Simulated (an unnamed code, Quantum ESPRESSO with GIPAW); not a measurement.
## Solid-state NMR of BaO by GIPAW

The task is to compute the NMR parameters of BaO site by site.

Calculated with Quantum ESPRESSO with GIPAW 8.0dev (patched build); DFT, PBEsol, plane-wave PAW (pslibrary 1.0.0 recipes), scalar-relativistic, GIPAW; a patched development version of the program.

### Step 1. The structure

The structure is hexagonal, space group P6_3/mmc (No. 194). Conventional cell: a = 3.819 Å, b = 3.819 Å, c = 6.654 Å, α = 90.00°, β = 90.00°, γ = 120.00°. Nearest to Ba lie 6 O at 2.76 Å. Nearest to O lie 6 Ba at 2.76 Å. Farther neighbours and most contacts between anions are not listed.

As a file:

```cif
data_structure
_symmetry_space_group_name_H-M 'P6_3/mmc'
_symmetry_Int_Tables_number 194
_cell_length_a 3.8186
_cell_length_b 3.8186
_cell_length_c 6.6542
_cell_angle_alpha 90.000
_cell_angle_beta 90.000
_cell_angle_gamma 120.000
_cell_volume 84.03
loop_
_atom_site_label
_atom_site_type_symbol
_atom_site_symmetry_multiplicity
_atom_site_Wyckoff_symbol
_atom_site_fract_x
_atom_site_fract_y
_atom_site_fract_z
_atom_site_occupancy
Ba1 Ba 2 c 0.66667 0.33333 0.75000 1
O1 O 2 a 0.00000 0.00000 0.00000 1
```

The cell is a computed entry of the Materials Project; it need not be the form that is stable at ambient conditions.

### Step 2. The SCF step

First the ground state. The response equations take the occupied wavefunctions as exact, so conv_thr is set much tighter than for an energy. No empty states are asked for: the response is solved without them. The mesh has a spacing of 0.38 Å⁻¹ at most. The PAW files were made with ld1.x from the pslibrary 1.0.0 recipes, with GIPAW reconstruction switched on.

Contents of scf.in:

```
&control
  calculation = 'scf'
  prefix = 'x'
  outdir = './tmp/'
  pseudo_dir = './'
/
&system
  ibrav = 0
  nat = 4
  ntyp = 2
  ecutwfc = 55
  ecutrho = 330
  nbnd = 16
/
&electrons
  conv_thr = 1.0d-10
  mixing_beta = 0.7
  electron_maxstep = 100
/
ATOMIC_SPECIES
  Ba 137.327 Ba.pbesol-spn-kjpaw_psl.1.0.0-gipaw.UPF
  O 15.999 O.pbesol-n-kjpaw_psl.1.0.0-gipaw.UPF
CELL_PARAMETERS angstrom
  3.81863346 0.00000000 0.00000000
  -1.90931673 3.30703359 0.00000000
  0.00000000 0.00000000 6.65419919
ATOMIC_POSITIONS crystal
  Ba 0.66666667 0.33333333 0.75000000
  Ba 0.33333333 0.66666667 0.25000000
  O 0.00000000 0.00000000 0.00000000
  O 0.00000000 0.00000000 0.50000000
K_POINTS automatic
  5 5 3 0 0 0
```

Started as:

```console
> mpirun -np 2 pw.x -nk 2 -in scf.in > scf.out
```

The program printed:

```text
[...]
as large as its charge; the limit is 4.5
     Functions over the limit replaced by smooth ones with the moment of the charge, as mend_augmentation asks: 4
     This moves results (see INPUT_PW). Waves and levels in the save fit builds from 8.0dev_s219 on
     using ibrav=0 with symmetry is DISCOURAGED, use correct ibrav instead

     bravais-lattice index     =            0
     lattice parameter (alat)  =       7.2162  a.u.
     unit-cell volume          =     567.0730 (a.u.)^3
     number of atoms/cell      =            4
     number of atomic types    =            2
     number of electrons       =        32.00
     number of Kohn-Sham states=           16
     kinetic-energy cutoff     =      55.0000  Ry
     charge density cutoff     =     330.0000  Ry
     scf convergence threshold =      1.0E-10
     mixing beta               =       0.7000
     number of iterations used =            8  plain     mixing
     Exchange-correlation= SLA-PW-PSX-PSC
                           (   1   4  10   8   0   0   0)
[...]
Ba               10.00   137.32700     Ba( 1.00)
     O                 6.00    15.99900     O ( 1.00)

     24 Sym. Ops., with inversion, found (12 have fractional translation)
[...]
number of k points=    10
[...]
Dense  grid:    57289 G-vectors     FFT dimensions: (  45,  45,  80)

     Smooth grid:    31175 G-vectors     FFT dimensions: (  36,  36,  60)

     Check: negative core charge=   -0.000002

     Initial potential from superposition of free atoms

     starting charge      31.9687, renormalised to      32.0000
     Starting wfcs are   18 randomized atomic wfcs

     Self-consistent Calculation

     iteration #  1     ecut=    55.00 Ry     beta= 0.70
     Davidson diagonalization with overlap
     ethr =  1.00E-02,  avg # of iterations =  1.0

     total energy              =    -940.58523805 Ry
     estimated scf accuracy    <       2.29477025 Ry

     iteration #  2     ecut=    55.00 Ry     beta= 0.70
     Davidson diagonalization with overlap
     ethr =  7.17E-03,  avg # of iterations =  6.7

     total energy              =    -940.99604177 Ry
     estimated scf accuracy    <       9.78367192 Ry

     iteration #  3     ecut=    55.00 Ry     beta= 0.70
     Davidson diagonalization with overlap
     ethr =  7.17E-03,  avg # of iterations =  5.7

     total energy              =    -941.86386490 Ry
     estimated scf accuracy    <       0.48513982 Ry

[...]
total energy              =    -942.23839251 Ry
[...]
iteration # 24     ecut=    55.00 Ry     beta= 0.70
     Davidson diagonalization with overlap
     ethr =  7.30E-12,  avg # of iterations =  2.3

     total energy              =    -942.23839251 Ry
     estimated scf accuracy    <          1.6E-09 Ry

     iteration # 25     ecut=    55.00 Ry     beta= 0.70
     Davidson diagonalization with overlap
     ethr =  4.98E-12,  avg # of iterations =  5.4

     End of self-consistent calculation
     [one-electron energies left out]

!    total energy              =    -942.23839251 Ry
     total all-electron energy =    -32830.261702 Ry
     estimated scf accuracy    <          6.3E-11 Ry

     The total energy is the sum of the following terms:
     one-electron contribution =     -16.12161311 Ry
     hartree contribution      =      29.14041327 Ry
     xc contribution           =     -55.28315950 Ry
     ewald contribution        =    -144.41651226 Ry
     one-center paw contrib.   =    -755.55752092 Ry

     convergence has been achieved in  25 iterations
[...]
JOB DONE.
```

It converged in 25 cycles to an estimated accuracy of 6e-11 Ry, on 10 irreducible k-points.

### Step 3. Shieldings

A uniform field breaks periodicity, so gipaw.x applies it as a wave of small q and takes the limit. It solves for the first-order states, builds the induced current and gets the field at each nucleus by Biot–Savart; the PAW spheres add what the smooth waves miss near the nuclei. pawproj makes the reconstruction use the PAW data sets' own projectors.

Contents of nmr.in:

```
&inputgipaw
  job = 'nmr'
  prefix = 'x'
  tmp_dir = './tmp/'
  restart_mode = 'from_scratch'
  verbosity = 'low'
  q_gipaw = 0.01
  spline_ps = .true.
  conv_threshold = 1.0d-14
  use_nmr_macroscopic_shape = .false.
  pawproj(1) = .true.
  pawproj(2) = .true.
/
```

Started as:

```console
> mpirun -np 2 gipaw.x -in nmr.in > nmr.out
```

The program printed:

```text
[banner, memory and clock lines left out]
[a note of our patched build left out]

     Parallelizing q-star over 1 images

     IMPORTANT: XC functional enforced from input :
     Exchange-correlation= PBESOL
                           (   1   4  10   8   0   0   0)
     Any further DFT definition will be discarded
     Please, verify this is what you really want

     In Ba.pbesol-spn-kjpaw_psl.1.0.0-gipaw.UPF the largest augmentation function (projectors 4 and 5, L = 2) is 20.3 times
     as large as its charge; the limit is 4.5
     Functions over the limit replaced by smooth ones with the moment of the charge, as in the saved run: 4

     Check: negative core charge=   -0.000002
[...]
projs nearly linearly dependent: l=0  n1,n2= 1, 2  s=  0.99040722
[...]
WARNING: some symmetry operations do not permute x, y and z, so the susceptibility and the shape term are
     wrong: all shieldings move alike (in wurtzite BN nosym gave 13 and 6 ppm more at 3 and 6 points an axis).
     Run pw.x with nosym, and raise the mesh until the susceptibility stays

     alpha_pv=     51.8777 eV

     spline_ps is .false., expect some extrapolation errors

     q-space interpolation up to    66.00 Rydberg

     GIPAW job: nmr
     NMR macroscopic correction: no
[...]
Computing the magnetic susceptibility     isolve=0    ethr=  0.1000E-13
     Starting from scratch
     k-point #    1 of    10      pool #  1
[...]
End of magnetic susceptibility calculation

     f-sum rule (1st term):
           -36.6612         -0.0000         -0.0000
            -0.0000        -36.6612         -0.0000
            -0.0000         -0.0000        -36.6851

     f-sum rule (2nd term):
             0.2487         -0.0000          0.0000
            -0.0000          0.2487         -0.0000
             0.0000          0.0000          0.2586

     f-sum rule (should be   -36.4079):
           -36.4125         -0.0000         -0.0000
            -0.0000        -36.4125         -0.0000
            -0.0000         -0.0000        -36.4265

[... susceptibilities left out ...]
     Contributions to the NMR chemical shifts: -------------------------------

     Macroscopic shape contribution in ppm:                    0.00
             0.0000          0.0000          0.0000
             0.0000          0.0000          0.0000
             0.0000          0.0000          0.0000

     Core contribution in ppm:

     Atom  1  Ba  pos: (  0.500000  0.288675  1.306920)  core sigma:        6128.20
     Atom  2  Ba  pos: ( -0.000000  0.577350  0.435640)  core sigma:        6128.20
     Atom  3  O   pos: (  0.000000  0.000000  0.000000)  core sigma:         270.50
     Atom  4  O   pos: (  0.000000  0.000000  0.871280)  core sigma:         270.50

     Bare contribution in ppm:

     Atom  1  Ba  pos: (  0.500000  0.288675  1.306920)  bare sigma:          77.42
[...]
Atom  2  Ba  pos: ( -0.000000  0.577350  0.435640)  bare sigma:          77.42
[...]
Atom  3  O   pos: (  0.000000  0.000000  0.000000)  bare sigma:        -124.28
[...]
Atom  4  O   pos: (  0.000000  0.000000  0.871280)  bare sigma:        -124.28
[...]
Diamagnetic contribution in ppm:

     Atom  1  Ba  pos: (  0.500000  0.288675  1.306920)  dia sigma:         -38.40
[...]
Atom  2  Ba  pos: ( -0.000000  0.577350  0.435640)  dia sigma:         -38.40
[...]
Atom  3  O   pos: (  0.000000  0.000000  0.000000)  dia sigma:          16.89
[...]
Atom  4  O   pos: (  0.000000  0.000000  0.871280)  dia sigma:          16.89
[...]
Paramagnetic contribution in ppm:

     Atom  1  Ba  pos: (  0.500000  0.288675  1.306920)  para sigma:       -4409.56
[...]
Atom  2  Ba  pos: ( -0.000000  0.577350  0.435640)  para sigma:       -4409.56
[...]
Atom  3  O   pos: (  0.000000  0.000000  0.000000)  para sigma:        -343.11
[...]
Atom  4  O   pos: (  0.000000  0.000000  0.871280)  para sigma:        -343.11
[...]
Paramagnetic US occ-occ contribution in ppm:

     Atom  1  Ba  pos: (  0.500000  0.288675  1.306920)  para_oo sigma:          -8.47
[...]
Atom  2  Ba  pos: ( -0.000000  0.577350  0.435640)  para_oo sigma:          -8.47
[...]
Atom  3  O   pos: (  0.000000  0.000000  0.000000)  para_oo sigma:           2.10
[...]
Atom  4  O   pos: (  0.000000  0.000000  0.871280)  para_oo sigma:           2.10
[...]
Paramagnetic US L_R Q_R contribution in ppm:

     Atom  1  Ba  pos: (  0.500000  0.288675  1.306920)  para_lq sigma:        2453.14
[...]
Atom  2  Ba  pos: ( -0.000000  0.577350  0.435640)  para_lq sigma:        2453.14
[...]
Atom  3  O   pos: (  0.000000  0.000000  0.000000)  para_lq sigma:        -223.30
[...]
Atom  4  O   pos: (  0.000000  0.000000  0.871280)  para_lq sigma:        -223.30
[...]
Total NMR chemical shifts in ppm: ---------------------------------------
     (adopting the Simpson convention for anisotropy and asymmetry)-----------

     Atom  1  Ba  pos: (  0.500000  0.288675  1.306920)  Total sigma:        4202.34
          4375.6152         -0.0000          0.0000
            -0.0000       4375.6152         -0.0000
             0.0000         -0.0000       3855.8033

     Ba      1    anisotropy:   -519.81    eta:    0.0000
[...]
Atom  2  Ba  pos: ( -0.000000  0.577350  0.435640)  Total sigma:        4202.34
[... its tensor is left out ...]
     Atom  3  O   pos: (  0.000000  0.000000  0.000000)  Total sigma:        -401.20
          -391.2654         -0.0000          0.0000
            -0.0000       -391.2654         -0.0000
             0.0000         -0.0000       -421.0644

     O       3    anisotropy:    -29.80    eta:    0.0000
[...]
Atom  4  O   pos: (  0.000000  0.000000  0.871280)  Total sigma:        -401.20
[... its tensor is left out ...]
```

The f-sum rule is met to 0.019 of 36.4 (0.05 %). Converged shieldings require that this miss be small, but a small miss does not prove them. gipaw.x warns that with these symmetry operations the susceptibility and the shape term are unreliable; the other terms are not touched. This build smooths some augmentation functions of the files as it reads them, which, it says, moves results; by how much was not measured here.

From the symmetric part of each tensor, with principal values σ11 ≤ σ22 ≤ σ33: σ_iso is their mean, the span is σ33 − σ11 and the skew 3(σ_iso − σ22)/span. (gipaw.x prints an anisotropy in another convention.)

```csv
site,atom no.,atoms in cell,σ_iso (ppm),span (ppm),skew
Ba,1,2,4202,520,-1.00
O,3,2,-401.2,29.8,-1.00
```

The macroscopic shape term is switched off. For a spherical sample the valence susceptibility of this run would add about 7 ppm to every site, a rough estimate, since the susceptibility converges slowly and lacks part of the PAW terms, above all in hexagonal and trigonal cells. Differences within the crystal don't depend on it, but shieldings of different compounds can't be compared to better than a few ppm without it.

An axis of order three or more runs through Ba and O, so two principal values coincide and the skew is ±1. In this run the largest span among the lighter atoms is that of O (site symmetry -3m), with principal values -421.1, -391.3 and -391.3 ppm.

How the isotropic values are made up (ppm). The core part is that of the free atom's core; bare is the current of the smooth valence states; the last two are what the PAW spheres add to the diamagnetic and the paramagnetic current:

```csv
site,core,bare,"reconstruction, dia","reconstruction, para"
Ba,6128.2,77.4,-38.4,-1964.9
O,270.5,-124.3,16.9,-564.3
```

### Step 4. Electric field gradients

17O and 137Ba have a quadrupole moment, which couples to the field gradient and broadens the lines. The gradient is a property of the ground-state density and needs no response; it is taken from a second code that counts the whole PAW charge. C_Q = eQV_zz/h, with Q = -0.02558 barn for 17O, 0.236 barn for 137Ba.

This step: DFT, PBEsol, plane-wave PAW, default files (PAW set soft_2), scalar-relativistic, field gradients (unnamed code), on the same atoms.

The gradients were asked for in a first single point on this cell, whose log ends:

```text
[... set-up, SCF cycles and energies left out ...]
--- PAW observables at the nuclei: V_zz in 10²¹ V/m², potentials from the cell's mean, atoms counted from 1 ---
  atom   1  Ba V_zz =   -11.496423   η = 0.0000   by run symmetry: allowed   C_q = -65.6038 MHz
  atom   2  Ba V_zz =   -11.496423   η = 0.0000   by run symmetry: allowed   C_q = -65.6038 MHz
  atom   3  O  V_zz =    -0.018701   η = 0.0000   by run symmetry: allowed   C_q = +0.0116 MHz
  atom   4  O  V_zz =    -0.018701   η = 0.0000   by run symmetry: allowed   C_q = +0.0116 MHz
[the lines on potentials at the nuclei are left out]
```

It took 1.4 s on 2 threads of Arm Neoverse V2, shared host; peak memory 0.38 GiB.

The same from gipaw.x, job efg, which warns that it leaves out the neighbours' augmentation charge. V_zz in 10²¹ V/m²:

```csv
site,unnamed code,gipaw.x,"η_Q, first","η_Q, second"
Ba,-11.496,-11.531,0.00,0.00
O,-0.019,-0.060,0.00,0.00
```

Among gradients over 0.05 the ratio is farthest from one on O, by 219 %; the first column is used below.

The coupling of 137Ba on Ba (spin 3/2, C_Q -65.60 MHz) is strong: ν_Q = 3C_Q/[2I(2I−1)] reaches 73 % of the Zeeman splitting at 9.4 T. Second-order theory fails there; such lines are recorded static at high field, or by NQR.

### Step 5. Sites, surroundings and shifts

Covalently bonded atoms count as neighbours within 1.18 times the sum of their radii. Otherwise a cation's neighbours lie within 1.2 times its shortest bond (1.3 for large cations, each anion's radius taken off where they differ), and an anion's are the cations that count it.

```csv
site,atom no.,atoms in cell,surroundings,bonds (Å),σ_iso (ppm),C_Q (MHz),η_Q
Ba,1,2,BaO6,2.762,4202,-65.6,0.00
O,3,2,bound to Ba6,2.762,-401.2,0.01,0.00
```

### Step 6. What the settings change

Each row names what was changed: another functional shows how far the paramagnetic term hangs on the exchange-correlation form; the other centring of the mesh tests the sampling; another cell volume at fixed fractional coordinates shows the pull of bond length.

Changes of σ_iso (ppm) against the run above (PBEsol, cutoffs 55 and 330 Ry, mesh 5×5×3).

```csv
run,f-sum miss,Ba,O
Wu-Cohen,0.018,+7.8,-3.0
mesh shifted,0.015,+22.5,+8.0
BLYP,0.012,+110.0,+35.1
volume × 0.960,0.019,-95.8,+5.2
```

The largest move is +110.0 ppm, on Ba, from BLYP.

### Step 7. Results

| Item | Value |
| --- | --- |
| 17O shielding without shape term | -401.2 ppm |
| 17O size of C_Q | 0.01 MHz |
| 137Ba shielding without shape term | 4202 ppm |
| 137Ba size of C_Q | 65.60 MHz |

In words: 17O has one site (bound to Ba6), with isotropic shielding -401.2 ppm (shape term left out) and C_Q 0.01 MHz. A shift needs a reference, δ = σ_ref − σ, fixed on measured compounds; for 17O of this kind at this level too few were at hand, or they scattered too widely about a line, so none is given. A finer mesh and a higher cutoff were not carried through on these files; the other centring of the mesh moves shieldings by 22.5 ppm at most, a guide to the sampling error. The largest change with the functional is 110.0 ppm in absolute shielding; part of that drops out once each functional has its own reference line. Spin-orbit coupling is missing, which matters for Ba; it can also move field gradients at such atoms, by some per cent and up to a factor of two. The scalar-relativistic files are used with non-relativistic response operators, which weighs most on the heavy atoms' own shieldings. This build of gipaw.x prints that it is not audited and that its numbers are no references by themselves. It also reports spline_ps as false although the input sets it; why was not traced. Without spin-orbit coupling, gradients at and beside the heavy atoms are unsure.

[Banner, clock, file and message-heading lines were taken out of the pw.x and gipaw.x logs.]

[Logs are printed without paths, hosts, clocks, repeated set-up lines and the standing remarks that a program may print on its own settings, such as how far it seeks lower states.]

[Hosts, paths, dates, database ids (printed as entryN), source tags and the programs' standing remarks are cut or masked in the printed files.]

[Where no reference line passes its bar on scatter, no shift is given, so a measured shift of this compound may stand uncompared.]
